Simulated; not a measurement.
## InS (Pnnm): how G0W0 depends on its starting point

Aim: G0W0 for InS (Pnnm) on several starting functionals, at one mesh, band count and screening cutoff.

Program: an electronic-structure code. Level of theory: G0W0 on several functionals, plane waves, PAW. Results are calculated unless marked as measured.

The database entry behind the starting cell differs from later determinations by our own check (old, unrefined inner coordinates), so it need not match the best structure at ambient conditions.

## 1. The starting structure

It takes space group Pnnm (No. 58, orthorhombic). Conventional cell: a = 4.443 Å, b = 10.642 Å, c = 3.940 Å, α = 90.00°, β = 90.00°, γ = 90.00°. Nearest to In lie 3 S at 2.56 to 2.58 Å and 1 In at 2.80 Å. Nearest to S lie 3 In at 2.56 to 2.58 Å. Farther neighbours and most contacts between anions are not listed.

The cell and positions come from the Crystallography Open Database and are kept as given unless a step says otherwise. The default PAW set here is soft_2. Its files were made with PBE.

## 2. G0W0 on LDA

Now the one-shot GW correction: screening in the RPA, then the self-energy of the levels asked for.

This step: G0W0 on LDA, plane waves, PAW.

File input.yaml:

```yaml
crystal:
  lattice:
    - [4.443, 0.0, 0.0]
    - [0.0, 10.642, 0.0]
    - [0.0, 0.0, 3.94]
  atoms:
    - { symbol: In, position: [0.125, 0.121, 0.0] }
    - { symbol: In, position: [0.875, 0.879, 0.0] }
    - { symbol: In, position: [0.625, 0.379, 0.5] }
    - { symbol: In, position: [0.375, 0.621, 0.5] }
    - { symbol: S, position: [0.995, 0.355, 0.0] }
    - { symbol: S, position: [0.005, 0.645, 0.0] }
    - { symbol: S, position: [0.495, 0.145, 0.5] }
    - { symbol: S, position: [0.505, 0.855, 0.5] }
kpoints:
  mp_grid: { grid: [4, 2, 4] }
hamiltonian:
  xc: lda
scf:
  occupations: { method: fixed }
gw:
  n_empty_bands: 1021
  ecut_chi: 180.0
  qp_bands: [v2, c2]
  qp_kpoints: band_edges
  screening: { model: contour_deformation }
```

Run with:

```
dft run input.yaml --threads 3 --pin off --max-ram 92160MiB --backend cuda --events-out ev --progress --plain --runs-dir out --devices 1 --max-vram 13GiB  # rebuilt from the run's record
```

Numbers of over 12 decimals in the logs are rounded to 6 here.

The log of the run:

```text
GPUs: using 1 of 1 available (devices: 1).
Engine: dft, x86_64-unknown-linux-gnu
Pseudopotentials: kind: paw
Pseudopotential: In, paw, valence charge 13, recommended cutoff 420 eV (normal), In.paw
Pseudopotential: S, paw, valence charge 6, recommended cutoff 420 eV (normal), S.paw
Functional definition: SPW92
  exchange = slater_x
  correlation = pw_c
device memory: the entry about to start is reckoned to put 2.4 GiB on a device that reports 51.7 GiB free (of which the cap on the GPU budget leaves the run 13.0 GiB)
GPU FFT provider: cuFFT
GPU libraries: cuBLAS 13.8.2, cuFFT 12.4.0, cuSOLVER 12.3.4
Crystal: 8 atoms, lattice volume = 186.293 Å³
Basis set: ecut = 420 eV, 3645 PW (Γ)
Bands: 46, of which v1, the nominal top of the filled ones, is band 38 counted from 1 (37 counted from 0)
Symmetry: 8 space group operations
Space group: Pnnm (ITA 58), of the structure as read, at distance tolerance 5.7e-5 Å
k-points: 18 of 32
Non-local potential: In, projectors of the file, l = 0: 2, l = 1: 2, l = 2: 2, l = 3: 2
Non-local potential: S, projectors of the file, l = 0: 2, l = 1: 2, l = 2: 2
PAW form: soft (Blöchl's): semilocal exchange-correlation on the pseudo side does not see the compensation charge
PAW frozen core: In, regenerated for the run's functional, and the local potential with it (the file was generated under x = pbe(κ = 0.804, μ = 0.219515), c = pbe(β = 0.066725))
PAW frozen core: S, regenerated for the run's functional, and the local potential with it (the file was generated under x = pbe(κ = 0.804, μ = 0.219515), c = pbe(β = 0.066725))
PAW one-centre angular grid: In, 590 points (default); XC on 64 Gauss nodes
PAW one-centre angular grid: S, 110 points (default); XC on 64 Gauss nodes
Initial density: superposition of atomic densities (neutral atoms: chi_scale 0, normalization atom), corrected by the library's trained network
Initial wavefunctions: pseudopotential atomic-orbital guess
GPU buffer pool allocated for 58320 grid points (all kernels)
GPU transforms: local potential and band sums: pruned to the plane-wave sphere, on 30×72×27
Functional: x = slater, c = lda
SCF iter   1: F=—  HF=-25311.024511 eV  |F-HF|=—  |Δ(HF+E_count)|=         —  Δρ=9.36e-3  dr2=2.11e-1  ethr=1.77e-3  ⟨swp⟩=5.0  Hψ=2647  notcnv=0  defer=105
preconditioner: auto → Resta (q_TF=auto, 2.350 Å⁻¹)  ε∞=4.2  [insulator: Δε(μ)=0.980 eV  Ē_g=13.242 eV  n_scr=42 (ndim 8)  ℏωp=23.7 eV  f_vac=0.000  ε∞_Penn≈4.2]
SCF iter   2: F=—  HF=-25310.968185 eV  |F-HF|=—  |Δ(HF+E_count)|=   5.63e-2  Δρ=3.73e-3  dr2=2.60e-2  ethr=2.78e-4  ⟨swp⟩=2.9  Hψ=1211  notcnv=0  defer=108
SCF iter   3: F=—  HF=-25310.959909 eV  |F-HF|=—  |Δ(HF+E_count)|=   8.28e-3  Δρ=8.38e-4  dr2=1.20e-3  ethr=3.42e-5  ⟨swp⟩=3.0  Hψ=1493  notcnv=0  defer=108
SCF iter   4: F=—  HF=-25310.959568 eV  |F-HF|=—  |Δ(HF+E_count)|=   3.41e-4  Δρ=1.71e-4  dr2=5.17e-5  ethr=1.58e-6  ⟨swp⟩=2.1  Hψ=1029  notcnv=0  defer=108
SCF iter   5: F=—  HF=-25310.959557 eV  |F-HF|=—  |Δ(HF+E_count)|=   1.13e-5  Δρ=4.85e-5  dr2=4.00e-6  ethr=6.80e-8  ⟨swp⟩=2.0  Hψ=1385  notcnv=0  defer=83
SCF iter   6: F=—  HF=-25310.959558 eV  |F-HF|=—  |Δ(HF+E_count)|=   8.92e-7  Δρ=7.31e-6  dr2=1.28e-7  ethr=5.26e-9  ⟨swp⟩=1.3  Hψ=810  notcnv=0  defer=83
SCF iter   7: F=-25310.959558 eV  HF=-25310.959558 eV  |F-HF|=3.86e-9  |Δ(HF+E_count)|=   3.99e-8  Δρ=2.13e-6  dr2=8.96e-9  ethr=1.32e-10  ⟨swp⟩=9.7  Hψ=2969  notcnv=0
SCF 1 converged in 7 iterations: F = -25310.959558 eV  dr2 = 8.96e-9
  greatest PAW one-centre occupation: 0.984 electrons in one spin orbital (limit 2), on the In atom at site 3 (counted from 0), in its partial waves of l = 2
device memory: the entry about to start is reckoned to put 3.0 GiB (of the 3.1 GiB reckoned in all, the device holds 0.1 GiB already) on a device that reports 50.8 GiB free (of which the cap on the GPU budget leaves the run 12.9 GiB)
NSCF: frozen V_eff on 18 k-points
the band table was solved once the SCF had ended and its energy, with any forces and stress, was formed, with the checks that follow a solve (3205 applications of the Hamiltonian). They found nothing against the state; the energy, forces and stress were not computed again (output.eigenvalues in the input reference)
device memory: the entry about to start is reckoned to put 8.1 GiB on a device that reports 50.9 GiB free (of which the cap on the GPU budget leaves the run 13.0 GiB)
NSCF: frozen V_eff on 18 k-points
G₀W₀ screening: q 1/18
[... further progress lines ...]
SCF converged after 7 iterations
Free energy (F): -25310.959558 eV
Harris-Foulkes:  -25310.959558 eV  (|F-HF|=3.86e-9)
Internal energy: -25310.959558 eV  (E = F + TS)
E sigma→0 (E₀):  -25310.959558 eV
Fermi energy:    7.329736 eV
--- Per-component energies (eV) ---
  E_band       = -178.073180
  E_kinetic    = 1399.710726
  E_local      = -5327.610110  (includes V_loc(G=0)·N_el)
  E_nonlocal   = 1600.692420
  E_hartree    = 2069.760737
  E_xc         = -1236.966657
  E_vxc        = -752.656258  (∫ρ·V_xc dr)
  E_paw        = -18338.560549  (= ΣΔE_a)
  E_vpaw       = -1237.733462  (= ΣTr[D̂ρ^β])
  E_aug_tail   = 0.000107  (compensation charges beyond the density's cutoff)
  E_ewald      = -5479.737168
  E_core_change = 1.750936  (= ΣΔE_core)
  E_smearing   = -0.000000  (= −TS)
  E_closure    = -0.000000  (closes the sum)
  Σ components = -25310.959558   (vs F -25310.959558, Δ=0.00e0)
--- Band table (eV; the first three rows and the last of 18) ---
  k-point 0: bands = [... 34 lower, 5.6699, 6.1617, 6.2842, 6.5082, 8.6197, 9.7728, 10.5292, 10.8025, ... 4 higher]
  k-point 1: bands = [... 34 lower, 5.9933, 6.2324, 6.2937, 6.4848, 9.6354, 9.8627, 10.0691, 10.8244, ... 4 higher]
  k-point 2: bands = [... 34 lower, 6.3613, 6.3613, 6.5656, 6.5656, 9.3292, 9.3292, 10.1881, 10.1881, ... 4 higher]
  k-point 17: bands = [... 34 lower, 4.7072, 4.7072, 6.4602, 6.4602, 8.3556, 8.3556, 11.4081, 11.4081, ... 4 higher]
--- G₀W₀: contour deformation, 7 samples at zero and on the imaginary axis and 1 off it, 32 q-points, 1021 empty bands' worth ---
  eigenvalues of the whole cell's RPA ε∞ on this k-mesh (on a slab, of 1 + 4πα/V) = 9.0655, 9.3479, 16.1857; static W/v taken at q = 0 is 0.091718
  bands read: the sum over 1059 bands ends inside a degenerate multiplet in 14 slots, whose members it reads at an even weight; the widest, k=2: bands 1059 to 1060 (counted from 1) at 1/2 each
  gw.qp_kpoints: band_edges: 11 of 18 stored k-points solved, in 1 pass; an edge of the gap read off the rows below is read off those points alone
    valence top: of the k-points left out ik 10 came nearest to being solved in a further pass, in band 37 (counted from 1, as in the quasiparticle table): it holds the edge there only if its correction is more favourable than any solved in that band by at least 0.672 eV; those differ by 0.123 eV
    conduction bottom: of the k-points left out ik 11 came nearest to being solved in a further pass, in band 39 (counted from 1, as in the quasiparticle table): it holds the edge there only if its correction is more favourable than any solved in that band by at least 0.476 eV; those differ by 0.154 eV
    ik  band        ε_KS         Σx   Σc(E_QP)       V_xc       Z   E_QP_lin       E_QP  E_QP is
     0    37      6.2842   -18.4005     2.0321   -15.8888  0.7275     5.7993     5.8046  root
     0    38      6.5082   -16.4076     1.1059   -14.9513  0.7379     6.1554     6.1578  root
     0    39      8.6197   -11.7141    -3.4094   -15.3532  0.7646     8.8500     8.8495  root
     0    40      9.7728   -11.8542    -3.9289   -16.0169  0.7368    10.0077    10.0065  root
     2    37      6.5656   -15.4050     0.9354   -14.0705  0.7568     6.1637     6.1665  root
     2    38      6.5656   -15.4050     0.9354   -14.0705  0.7568     6.1637     6.1665  root
     2    39      9.3292    -7.9745    -3.8036   -11.9677  0.7786     9.5194     9.5189  root
     2    40      9.3292    -7.9745    -3.8036   -11.9677  0.7786     9.5194     9.5189  root
     3    37      6.3596   -15.8353     1.2572   -14.1927  0.7392     5.9709     5.9743  root
     3    38      6.3596   -15.8353     1.2572   -14.1927  0.7392     5.9709     5.9743  root
     3    39      8.4094   -11.4895    -3.3066   -15.0043  0.7611     8.6180     8.6176  root
     3    40      8.4094   -11.4895    -3.3066   -15.0043  0.7611     8.6180     8.6176  root
     4    37      6.7366   -16.4190     1.2655   -14.7310  0.7448     6.3108     6.3141  root
     4    38      6.7366   -16.4190     1.2655   -14.7310  0.7448     6.3108     6.3141  root
     4    39      8.9672   -10.2624    -3.8498   -14.3971  0.7667     9.2533     9.2521  root
     4    40      8.9672   -10.2624    -3.8498   -14.3971  0.7667     9.2533     9.2521  root
     6    37      6.3631   -16.3925     1.3806   -14.6136  0.7352     5.9611     5.9647  root
     6    38      7.0164   -17.0841     1.2548   -15.4235  0.7403     6.6076     6.6106  root
     6    39      9.2946   -10.7624    -3.9657   -15.0319  0.7631     9.5999     9.5984  root
     6    40      9.7378   -11.0226    -4.0904   -15.4153  0.7500    10.0417    10.0401  root
     7    37      6.5201   -17.4604     1.5252   -15.4940  0.7391     6.0750     6.0789  root
     7    38      6.8461   -17.1029     1.4157   -15.2453  0.7400     6.4005     6.4043  root
     7    39      9.7227   -11.1172    -4.1848   -15.6452  0.7562    10.0680    10.0658  root
     7    40      9.8650    -9.4179    -4.2500   -13.9971  0.7651    10.1962    10.1942  root
[...]
15    37      7.3297   -16.8037     0.9849   -15.4292  0.7492     6.9378     6.9402  root
    15    38      7.3297   -16.8037     0.9849   -15.4292  0.7492     6.9378     6.9402  root
    15    39      9.1433    -9.1420    -3.9819   -13.4275  0.7741     9.4483     9.4469  root
    15    40      9.1433    -9.1420    -3.9819   -13.4275  0.7741     9.4483     9.4469  root
    17    37      6.4602   -16.7579     1.5348   -14.7693  0.7381     6.0018     6.0063  root
    17    38      6.4602   -16.7579     1.5348   -14.7693  0.7381     6.0018     6.0063  root
    17    39      8.3556   -10.4673    -3.7238   -14.4998  0.7697     8.6655     8.6644  root
    17    40      8.3556   -10.4673    -3.7238   -14.4998  0.7697     8.6655     8.6644  root
```

Wall time 59 s (1 × NVIDIA H100 80GB HBM3 (shared by 6 runs) with 3 threads of AMD EPYC 7R13 (Zen 3), shared host); peak memory 5 GiB.

This step gave:

```
bands summed                                 : 1059
RPA ε∞ on this mesh (eigenvalues)            : 9.066, 9.348, 16.19
plane waves in the screening matrix          : 1043
q-points in the mesh                         : 32
G0W0 gap on the mesh                         : 1.677 eV
k of the valence top                         : -0.5, -0.5, 0
k of the conduction bottom                   : 0, -0.5, 0
starting gap on the mesh                     : 1.026 eV
Z at the valence top                         : 0.7492
Z at the conduction bottom                   : 0.7611
least direct G0W0 gap on the computed points : 2.507 eV
```

The gap on the mesh goes from 1.03 eV to 1.68 eV, a correction of +0.65 eV, though a band edge has moved to another state.

(Part 1 of 2 ends here.)

[Paths, hosts, dates, memory and timing lines, banners, echoed tables and standing remarks are left out of the program output.]

[Logs are printed without paths, hosts, clocks, repeated set-up lines and the standing remarks that a program may print on its own settings, such as how far it seeks lower states.]

[Runs of the session that timed out or met a known fault of the program may be left out.]

[Cells called generated may have been cut or substituted from an entry of the Crystallography Open Database or the Materials Project.]

[Hosts, paths, dates, database ids (printed as entryN), source tags and the programs' standing remarks are cut or masked in the printed files.]
